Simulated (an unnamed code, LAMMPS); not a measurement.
# Settings and their price: glassy 29TiO2-71Al2O3 (mol %) (137 atoms)

Density of this cell: 3.32 g/cm³. The cell holds 137 atoms: 9 Ti, 44 Al and 84 O. Cell: a = 11.399 Å, b = 11.399 Å, c = 11.399 Å, α = 90.0°, β = 90.0°, γ = 90.0°. 137 atoms (9 Ti, 44 Al, 84 O) placed at random at 3.12 g/cm³, melted at 4000 K for 10 ps at fixed volume with the Morse and Coulomb pair potential with partial charges (Pedone, Malavasi, Menziani, Cormack and Segre, J. Phys. Chem. B 110, 11780 (2006)). Quenched from 4000 K to 300 K at 1000 K/ps and fixed volume, held 10 ps at zero pressure.

Geometry: as built.

Reference run: Kohn-Sham DFT, PBE, PAW (set soft_2), plane waves (unnamed code), cutoff 420 eV, Γ point, fixed occupations.

| Quantity | Value |
| --- | --- |
| r.m.s. force component | 1.031 eV/Å |
| pressure | 11.18 GPa |
| gap (highest filled to lowest empty level) | 1.751 eV |
| SCF cycles | 11 |
| time | 16 s on 8 threads of Intel Xeon Platinum 8488C (Sapphire Rapids), shared host |

**Question.** The same geometry is run again with each of these changes. How far do the results move, and how long does each run take?
- spin polarised
- JTH PAW set (1380 eV)
- k-mesh 2×2×2
- cutoff 600 eV
- functional BLYP
- r2SCAN+rVV10 (500 eV)
- scf.mixing.preconditioner = "local_kerker"

Differences are against the plane-wave reference (Kohn-Sham DFT, PBE, PAW (set soft_2), plane waves), whose r.m.s. force component is 1.03 eV/Å. Energies are set beside the reference only for runs with its functional, potentials and electron count. The program adds a Pulay correction for the finite basis to its stress, so pressure follows the cutoff otherwise than in a code without one. Times are for 8 threads of Intel Xeon Platinum 8488C (Sapphire Rapids), shared host. The reference's time includes grids, which some other runs skip.

```
                                       run  Δ force, r.m.s. (meV/Å)  share of r.m.s. force (%)  Δ energy (meV/atom)  Δ pressure (GPa)  Δ gap (eV)  cycles     time  host memory (GiB)
                                 reference                        -                          -                    -                 -           -      11     16 s                2.4
                          spin polarised §                    0.021                      0.002                    0                 0     -1.0e-4      16     84 s                3.6
                     JTH PAW set (1380 eV)                     44.5                       4.32                    -             0.751     -0.0083      17     89 s                 13
                              k-mesh 2×2×2                     4.16                      0.403               -0.831            0.0114      5.0e-4      11  2.5 min                 12
                             cutoff 600 eV                    0.936                     0.0907                -3.82            0.0038      2.0e-4      11     25 s                3.7
                           functional BLYP                     73.1                       7.09                    -              2.97     -0.0721      13     17 s                2.4
                     r2SCAN+rVV10 (500 eV)                     73.8                       7.16                    -             -6.16       0.316      12     97 s                5.7
scf.mixing.preconditioner = "local_kerker"                    0.018                     0.0018                    0                 0     -1.0e-4      10     14 s                2.4
```

§ No starting moments were typed, so this run doesn't test for magnetism.

Among the changes of functional, dispersion, potentials or spin set against this reference that can be judged, r2SCAN+rVV10 (500 eV) moves the forces most, by 74 meV/Å r.m.s. (7.2 %). Left aside, for changing more than the model or being in doubt: spin polarised (0.021 meV/Å). Among numerical settings the force difference runs from 0.018 meV/Å (scf.mixing.preconditioner = "local_kerker") to 4.2 meV/Å (k-mesh 2×2×2). 

[Logs are printed without paths, hosts, clocks, repeated set-up lines and the standing remarks that a program may print on its own settings, such as how far it seeks lower states.]

[Hosts, paths, dates, database ids (printed as entryN), source tags and the programs' standing remarks are cut or masked in the printed files.]
